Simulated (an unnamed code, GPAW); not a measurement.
# Accuracy in the optics of InCo3P (model structure)

How far do the settings move the optical read-outs of InCo3P (model structure)? The structure is a model built here, which may or may not match a known phase. It was built so: All N replaced by P in the Pm-3m structure of InCo3N. The cell is first relaxed with the unnamed code.

Program: GPAW 26.7.0. Level of theory: DFT, PBE, plane-wave PAW (GPAW data sets), scalar-relativistic, RPA, optical limit. Results are calculated unless marked as measured.

## Step 1: Set-up

The structure is cubic, space group Pm-3m (No. 221). The conventional cell has a = 4.037 Å, b = 4.037 Å, c = 4.037 Å, α = 90.00°, β = 90.00°, γ = 90.00°. Nearest to In lie 12 Co at 2.85 Å. Co has 2 P at 2.02 Å and 4 In at 2.85 Å and 8 Co at 2.85 Å nearest. P has 6 Co at 2.02 Å nearest. All N replaced by P in the Pm-3m structure of InCo3N. Farther neighbours are not listed.

## Step 2: Relaxation

Spectra hang on bond lengths, so the cell is first brought to its minimum.

This step: DFT, PBE, plane-wave PAW, default files, scalar-relativistic, relaxation (unnamed code).

File input.yaml:

```yaml
crystal:
  lattice:
    - [4.03691203, 0.0, 0.0]
    - [0.0, 4.03691203, 0.0]
    - [0.0, 0.0, 4.03691203]
  atoms:
    - { symbol: In, position: [0.0, 0.0, 0.0] }
    - { symbol: Co, position: [0.0, 0.5, 0.5], spin: 2.0 }
    - { symbol: Co, position: [0.5, 0.0, 0.5], spin: 2.0 }
    - { symbol: Co, position: [0.5, 0.5, 0.0], spin: 2.0 }
    - { symbol: P, position: [0.5, 0.5, 0.5] }
magnetization:
  spin_polarized: true
kpoints:
  mp_grid: { grid: [6, 6, 6] }
scf:
  occupations: { method: fermi_dirac, width: 0.05 }
hamiltonian:
  xc: pbe
output:
  forces: true
  stress: true
relax:
  f_tol: 0.02
  max_steps: 50
  cell: {}
```

Launch:

```bash
dft run input.yaml --threads 1 --pin off --max-ram 4096MiB --backend cpu --events-out ev --progress --plain --runs-dir out
```

Numbers of over 12 decimals in the logs are rounded to 6 here.

Output:

```text
Engine: dft, aarch64-unknown-linux-gnu
Pseudopotentials: kind: paw
Pseudopotential: In, paw, valence charge 13, recommended cutoff 420 eV (normal), In.paw
Pseudopotential: Co, paw, valence charge 17, recommended cutoff 420 eV (normal), Co.paw
Pseudopotential: P, paw, valence charge 5, recommended cutoff 420 eV (normal), P.paw
Functional definition: PBE
[...]
cell:  # Å, volume = 71.6612 Å³
    - [4.153633, 0, 0]
    - [0, 4.153633, 0]
    - [0, 0.0, 4.153633]
  atoms:
    - { symbol: In, position: [0, 0, 0] }
    - { symbol: Co, position: [0, 0.500000, 0.500000] }
    - { symbol: Co, position: [0.500000, 0, 0.500000] }
    - { symbol: Co, position: [0.500000, 0.500000, 0] }
    - { symbol: P, position: [0.500000, 0.500000, 0.500000] }
[key lines of the parts left out:]
SCF converged after 9 iterations
Magnetization: 1.9205 μB (35.4602 up, 33.5398 down)
Free energy (F): -21731.710407 eV
Fermi energy:    14.347790 eV
P = ⅓ Tr σ = 0.0087 GPa (0.087 kbar)
```

Elapsed: 69 s, on 1 thread of Arm Neoverse V1, shared host; peak memory 0.41 GiB.

Step by step:

```tsv
step	energy less that of the first step (eV)	largest force component (eV/Å)	pressure (GPa)	volume (Å³)
1	0.0000	0.0000	14.01	65.79
2	-0.2230	0.0000	1.36	70.82
3	-0.2255	0.0000	0.27	71.41
4	-0.2256	0.0000	0.01	71.56
5*	-0.2317	0.0000	0.17	71.56
6	-0.2317	0.0000	0.01	71.66
7*	-0.2318	0.0000	0.01	71.66
```

Relaxation steps marked * repeat the geometry before them on a plane-wave basis chosen anew for their cell, so energy and pressure can jump there.

Forces are held to the 48 operations that the run works with; a distortion that breaks them can't arise in this run.

```tsv
conventional cell, symmetrised	before	after	change
a (Å)	4.037	4.154	+2.9 %
b (Å)	4.037	4.154	+2.9 %
c (Å)	4.037	4.154	+2.9 %
volume (Å³/atom)	13.16	14.33	+8.9 %
```

Final coordinates:

```xyz
5
Lattice="4.1536 0.0000 0.0000 0.0000 4.1536 0.0000 0.0000 0.0000 4.1536" Properties=species:S:1:pos:R:3 pbc="T T T"
In    0.0000    0.0000    0.0000
Co    0.0000    2.0768    2.0768
Co    2.0768    0.0000    2.0768
Co    2.0768    2.0768    0.0000
P     2.0768    2.0768    2.0768
```

The relaxation ends with a pressure of 0.01 GPa.

## Step 3: Ground state

First the ground state: is it a metal or has it a gap?

This step: DFT, PBE, plane-wave PAW (GPAW data sets), scalar-relativistic, ground state (GPAW 26.7.0).

File gs.py:

```python
from ase import Atoms
from ase.dft.bandgap import bandgap
from gpaw import GPAW, PW, FermiDirac

atoms = Atoms(['In', 'Co', 'Co', 'Co', 'P'],
              cell=[[4.15363279, 0.00000000, 0.00000000],
                    [0.00000000, 4.15363279, 0.00000000],
                    [0.00000000, 0.00000000, 4.15363279]],
              scaled_positions=[[1.00000000, 0.00000000, 0.00000000],
                                [0.00000000, 0.50000000, 0.50000000],
                                [0.50000000, 1.00000000, 0.50000000],
                                [0.50000000, 0.50000000, 0.00000000],
                                [0.50000000, 0.50000000, 0.50000000]],
              pbc=[True, True, True])
atoms.set_initial_magnetic_moments([0.0, 2.0, 2.0, 2.0, 0.0])
atoms.calc = GPAW(mode=PW(450), xc='PBE', kpts={'size': (6, 6, 6), 'gamma': True},
                  occupations=FermiDirac(0.05), maxiter=150, txt='gs.txt')
print('energy (eV)', atoms.get_potential_energy())
print('Fermi level (eV)', atoms.calc.get_fermi_level())
print('valence electrons', atoms.calc.get_number_of_electrons())
print('gap (eV)', bandgap(atoms.calc, output=None)[0])
print('direct gap (eV)', bandgap(atoms.calc, direct=True, output=None)[0])
print('moments', atoms.get_magnetic_moments().round(3).tolist())
atoms.calc.write('gs.gpw')
```

Launch:

```bash
OMP_NUM_THREADS=1 python gs.py
```

Output:

```text
__  _  _
 | _ |_)|_||  |
 |__||  | ||/\| - 26.7.0

Versions:
  Python: 3.12.14
  ASE:    3.29.0
  Numpy:  2.5.5
  Scipy:  1.18.1
  Libxc:  7.0.0

Input parameters:
  mode=PW(ecut=450.000000),
  kpts=MonkhorstPack(size=(6, 6, 6), gamma=True),
  maxiter=150,
  occupations=Occupations(name='fermi-dirac', width=0.05, fixmagmom=False),
  xc=XC(name='PBE')

Diagonalizing LCAO Hamiltonian
Converting LCAO to pw mode
[...]
|         30 |        18.063 |     0.000 |        18.133 |     0.000 |
|        ... |               |           |               |           |
|         34 |        23.994 |     0.000 |        24.015 |     0.000 |

No gap
No difference between direct/indirect transitions

--- standard output ---
energy (eV) -31.964299
Fermi level (eV) 9.250339
valence electrons 45.0
gap (eV) 0.0
direct gap (eV) 0.0
moments [-0.014, 0.674, 0.674, 0.674, -0.005]
[key lines of the parts left out:]
Converged in 14 steps
Free energy:     -31.983843
dipole moment: (-24.995818, -24.995818, -24.995818)  # |e|*Ang
```

This step gave:

```
energy       : -31.96 eV
Fermi energy : 9.250 eV
electrons    : 45
site moments : -0.014, 0.674, 0.674, 0.674, -0.005 μB
```

There are states at the Fermi level within the smearing, so the occupations stay smeared and the carriers get a Drude term.

## Step 4: Bands for the response

The response needs many more empty bands than the density does.

This step: DFT, PBE, plane-wave PAW (GPAW data sets), scalar-relativistic, bands at fixed density (GPAW 26.7.0).

File nscf.py:

```python
from ase.dft.bandgap import bandgap
from gpaw import GPAW, FermiDirac

calc = GPAW('gs.gpw').fixed_density(kpts={'size': (8, 8, 8), 'gamma': True}, nbands=55, convergence={'bands': 49},
                                    occupations=FermiDirac(0.05), txt='nscf.txt')
print('gap (eV)', bandgap(calc, output=None)[0])
print('direct gap (eV)', bandgap(calc, direct=True, output=None)[0])
print('top band over the Fermi level (eV)', min(calc.get_eigenvalues(kpt=k)[48] for k in range(len(calc.get_ibz_k_points()))) - calc.get_fermi_level())
calc.write('full.gpw', mode='all')
```

Launch:

```bash
OMP_NUM_THREADS=1 python nscf.py
```

Output:

```text
Diagonalizing LCAO Hamiltonian
Converting LCAO to pw mode
convergence criteria:
- Maximum integral of absolute [eigenst]ate change: 4e-08 eV^2 / valence electron
maximum number of iterations: 150

SCF iterations
|iter     |      energy | eigst |  dens |  magmom |
|iter:   1||             | +2.68 |       |  +1.9541|
|iter:   2||             | +1.66 |       |  +1.9541|
|iter:   3||             | +0.55 |       |  +1.9541|
[...]
|iter:  18||             | -7.08 |       |  +1.9541|
|iter:  19||             | -7.28 |       |  +1.9541|
|iter:  20||             | -7.52c|       |  +1.9541|
SCF steps: 20
  __  _  _
 | _ |_)|_||  |
 |__||  | ||/\| - 26.7.0

Versions:
  Python: 3.12.14
  ASE:    3.29.0
  Numpy:  2.5.5
  Scipy:  1.18.1
  Libxc:  7.0.0

Input parameters:
  mode=PW(ecut=450.000000),
  convergence={'bands': 49},
  gpts=array([21, 21, 21]),
  kpts=MonkhorstPack(size=(8, 8, 8), gamma=True),
  maxiter=150,
  nbands=55,
  occupations=Occupations(name='fermi-dirac', width=0.05, fixmagmom=False),
  parallel={},
  xc=XC(name='PBE')

--- standard output ---
gap (eV) 0.0
direct gap (eV) 0.0
top band over the Fermi level (eV) 19.916868
```

## Step 5: Dielectric function, RPA

Local fields let the induced charge screen the field inside the cell, which as a rule lowers ε, most along directions where the density is uneven.

This step: DFT, PBE, plane-wave PAW (GPAW data sets), scalar-relativistic, RPA, optical limit (GPAW 26.7.0).

File df.py:

```python
from gpaw.response.df import DielectricFunction

df = DielectricFunction('full.gpw', frequencies={'type': 'nonlinear', 'domega0': 0.03, 'omega2': 8},
                        ecut=50,
                        eta=0.15,
                        nbands=49,
                        rate=0.03,
                        txt='df.txt')
for direction in ['x']:
    df.get_dielectric_function(xc='RPA', direction=direction, filename=f'df_{direction}.csv')
```

Launch:

```bash
OMP_NUM_THREADS=1 python df.py
```

Output:

```text
Using integrator: PointIntegrator
NonLinearFrequencyDescriptor(from 0.000 to 38.307 eV, 429 points)
Nonperiodic BCs:  [False False False]
Using integrator: PointIntegrator
NonLinearFrequencyDescriptor(from 0.000 to 38.307 eV, 429 points)
Nonperiodic BCs:  [False False False]
Using integrator: PointIntegrator

Calculating chi0 body with:
    Ground state adapter containing:
    Number of spins: 2
    Number of kpoints: 512
    Number of irreducible kpoints: 35
    Number of completely occupied states: 17
    Number of partially occupied states: 25

[...]
Integral kind: spectral function wings

Calculating drude chi0 with:
    Number of frequency points:429
    Plasma frequency decay rate: 0.03 eV

    Ground state adapter containing:
    Number of spins: 2
    Number of kpoints: 512
    Number of irreducible kpoints: 35
    Number of completely occupied states: 17
    Number of partially occupied states: 25

Symmetries of q_c:
    Direct symmetries (Uq -> q): 48
    Indirect symmetries (TUq -> q): 0
In total 48 allowed symmetries.

35 groups of equivalent kpoints. 93.1640625% reduction.

Integral kind: intraband
Plasma frequency:
[[2.78+0.j 0.  -0.j 0.  +0.j]
 [0.  -0.j 2.78+0.j 0.  +0.j]
 [0.  +0.j 0.  +0.j 2.78+0.j]]
```

Sum at mesh points, not converged in k. Table of Im ε, E ∥ x by photon energy; read off at these points:

```tsv
photon energy (eV)	Im ε, E ∥ x
1.0	18.9
2.0	8.68
3.0	10.6
3.6	14.8
4.0	14.2
5.0	7.87
6.0	6.89
7.0	6.25
8.0	4.19
9.0	3.49
10.0	1.88
11.0	1.44
12.0	1.30
13.0	1.03
14.0	0.903
15.0	0.894
16.0	0.806
17.0	0.756
18.0	0.697
19.0	0.545
```

The Im ε, E ∥ x has a distinct peak at 3.64 eV. 

## Step 6: Local-field cutoff, 100 eV

Local fields come from the short-wavelength part of the response; the cutoff sets how many plane waves describe it.

df.py, as its differences from that of step 5:

```diff
@@ -3,3 +3,3 @@
 df = DielectricFunction('full.gpw', frequencies={'type': 'nonlinear', 'domega0': 0.03, 'omega2': 8},
-                        ecut=50,
+                        ecut=100,
                         eta=0.15,
```

Launch:

```bash
OMP_NUM_THREADS=1 python df.py
```

Output:

```text
Using integrator: PointIntegrator
NonLinearFrequencyDescriptor(from 0.000 to 38.307 eV, 429 points)
Nonperiodic BCs:  [False False False]
Using integrator: PointIntegrator
NonLinearFrequencyDescriptor(from 0.000 to 38.307 eV, 429 points)
Nonperiodic BCs:  [False False False]
Using integrator: PointIntegrator

Calculating chi0 body with:
    Ground state adapter containing:
    Number of spins: 2
    Number of kpoints: 512
    Number of irreducible kpoints: 35
    Number of completely occupied states: 17
    Number of partially occupied states: 25

[...]
Integral kind: spectral function wings

Calculating drude chi0 with:
    Number of frequency points:429
    Plasma frequency decay rate: 0.03 eV

    Ground state adapter containing:
    Number of spins: 2
    Number of kpoints: 512
    Number of irreducible kpoints: 35
    Number of completely occupied states: 17
    Number of partially occupied states: 25

Symmetries of q_c:
    Direct symmetries (Uq -> q): 48
    Indirect symmetries (TUq -> q): 0
In total 48 allowed symmetries.

35 groups of equivalent kpoints. 93.1640625% reduction.

Integral kind: intraband
Plasma frequency:
[[2.78+0.j 0.  -0.j 0.  +0.j]
 [0.  -0.j 2.78+0.j 0.  +0.j]
 [0.  +0.j 0.  +0.j 2.78+0.j]]
```

The runs together. Table of Im ε by photon energy; read off at these points:

```tsv
photon energy (eV)	base run	local-field cutoff, 100 eV
0.50	33.2	33.2
1.00	18.9	18.9
1.50	12.9	12.9
2.00	8.68	8.65
2.50	10.00	9.99
3.00	10.6	10.5
3.50	14.3	14.3
3.64	14.9	14.9
4.00	14.2	14.2
4.50	9.70	9.70
5.00	7.87	7.85
5.50	7.54	7.53
6.00	6.89	6.90
6.50	5.91	5.91
7.00	6.25	6.23
7.50	5.08	5.08
8.00	4.19	4.20
8.50	3.81	3.82
9.00	3.49	3.49
9.50	2.68	2.70
10.00	1.88	1.89
10.50	1.53	1.53
11.00	1.44	1.45
11.50	1.64	1.65
12.00	1.30	1.31
12.50	1.12	1.12
13.00	1.03	1.03
13.50	1.04	1.04
14.00	0.903	0.902
14.50	0.873	0.870
15.00	0.894	0.890
15.50	0.919	0.914
16.00	0.806	0.799
16.50	0.791	0.783
17.00	0.756	0.745
17.50	0.711	0.701
18.00	0.697	0.695
18.50	0.613	0.615
19.00	0.545	0.548
19.50	0.431	0.433
```

The Im ε (base run) has a distinct peak at 3.64 eV. 

## Step 7: Another setting tried

In this try the input is made faulty on purpose, to show what that does.

File df.py:

```python
from gpaw.response.df import DielectricFunction

df = DielectricFunction('full.gpw', frequencies={'type': 'nonlinear', 'domega0': 0.03, 'omega2': 8},
                        ecut=50,
                        eta=0.15,
                        nbands=49,
                        rate=0.03,
                        txt='df.txt')
for direction in ['w']:
    df.get_dielectric_function(xc='RPA', direction=direction, filename=f'df_{direction}.csv')
```

Launch:

```bash
OMP_NUM_THREADS=1 python df.py
```

Output:

```text
Using integrator: PointIntegrator
NonLinearFrequencyDescriptor(from 0.000 to 38.307 eV, 429 points)
Nonperiodic BCs:  [False False False]
Using integrator: PointIntegrator
NonLinearFrequencyDescriptor(from 0.000 to 38.307 eV, 429 points)
Nonperiodic BCs:  [False False False]
Using integrator: PointIntegrator

Calculating chi0 body with:
    Ground state adapter containing:
    Number of spins: 2
    Number of kpoints: 512
    Number of irreducible kpoints: 35
    Number of completely occupied states: 17
    Number of partially occupied states: 25

    Linear response parametrization:
    q_c: [0.0, 0.0, 0.0]
    Number of frequency points: 429
    Planewave cutoff: 50.0
    Number of bands: 49
    Number of planewaves: 57
    Broadening (eta): 0.15

Integrating chi0 body.

Symmetries of q_c:
    Direct symmetries (Uq -> q): 48
    Indirect symmetries (TUq -> q): 0
In total 48 allowed symmetries.

35 groups of equivalent kpoints. 93.1640625% reduction.

Integral kind: spectral function

Calculating chi0 optical extensions with:
    Ground state adapter containing:
    Number of spins: 2
    Number of kpoints: 512
    Number of irreducible kpoints: 35
    Number of completely occupied states: 17
    Number of partially occupied states: 25

    Linear response parametrization:
    Number of frequency points: 429
    Planewave cutoff: 50.0
    Number of bands: 49
    Number of planewaves: 57
    Broadening (eta): 0.15
Integrating chi0 head and wings.

Symmetries of q_c:
    Direct symmetries (Uq -> q): 48
    Indirect symmetries (TUq -> q): 0
In total 48 allowed symmetries.

35 groups of equivalent kpoints. 93.1640625% reduction.

Integral kind: spectral function wings

Calculating drude chi0 with:
    Number of frequency points:429
    Plasma frequency decay rate: 0.03 eV

    Ground state adapter containing:
    Number of spins: 2
    Number of kpoints: 512
    Number of irreducible kpoints: 35
    Number of completely occupied states: 17
    Number of partially occupied states: 25

Symmetries of q_c:
    Direct symmetries (Uq -> q): 48
    Indirect symmetries (TUq -> q): 0
In total 48 allowed symmetries.

35 groups of equivalent kpoints. 93.1640625% reduction.

Integral kind: intraband
Plasma frequency:
[[2.78+0.j 0.  -0.j 0.  +0.j]
 [0.  -0.j 2.78+0.j 0.  +0.j]
 [0.  +0.j 0.  +0.j 2.78+0.j]]

--- standard output ---
[traceback left out]
KeyError: 'w'
```

The run ended with an error.

The fault put into the input: a direction that is no axis.

The cure is to go back to the base run's input.

## Step 8: What came out

In words: The carriers' damping of 0.03 eV is typed, not computed; it shapes the response at the lowest energies. Spin-orbit coupling is left out although heavy atoms are present. The magnetic state comes from one start and need not be the lowest. The curves end at 20 eV, about where the summed bands run out. In this version of GPAW the matrix elements of the optical limit are incomplete, which can lower ε − 1 by up to a tenth where first-row anions or d states rule, and shift it by more in d metals. GPAW's carrier term has the form −ωp²/(ω + i·rate)², which damps like twice the rate and fails at low energy, so the curves leave the lowest energies out. In the base run the sum runs over mesh points 0.19 Å⁻¹ apart with no interpolation, so peaks are partly noise of the mesh, and the Drude plasma energy, a sum over the Fermi surface, isn't converged.

[Machine, clock and banner lines and Python warnings are left out of the logs.]

[Logs are printed without paths, hosts, clocks, repeated set-up lines and the standing remarks that a program may print on its own settings, such as how far it seeks lower states.]

[Hosts, paths, dates, database ids (printed as entryN), source tags and the programs' standing remarks are cut or masked in the printed files.]
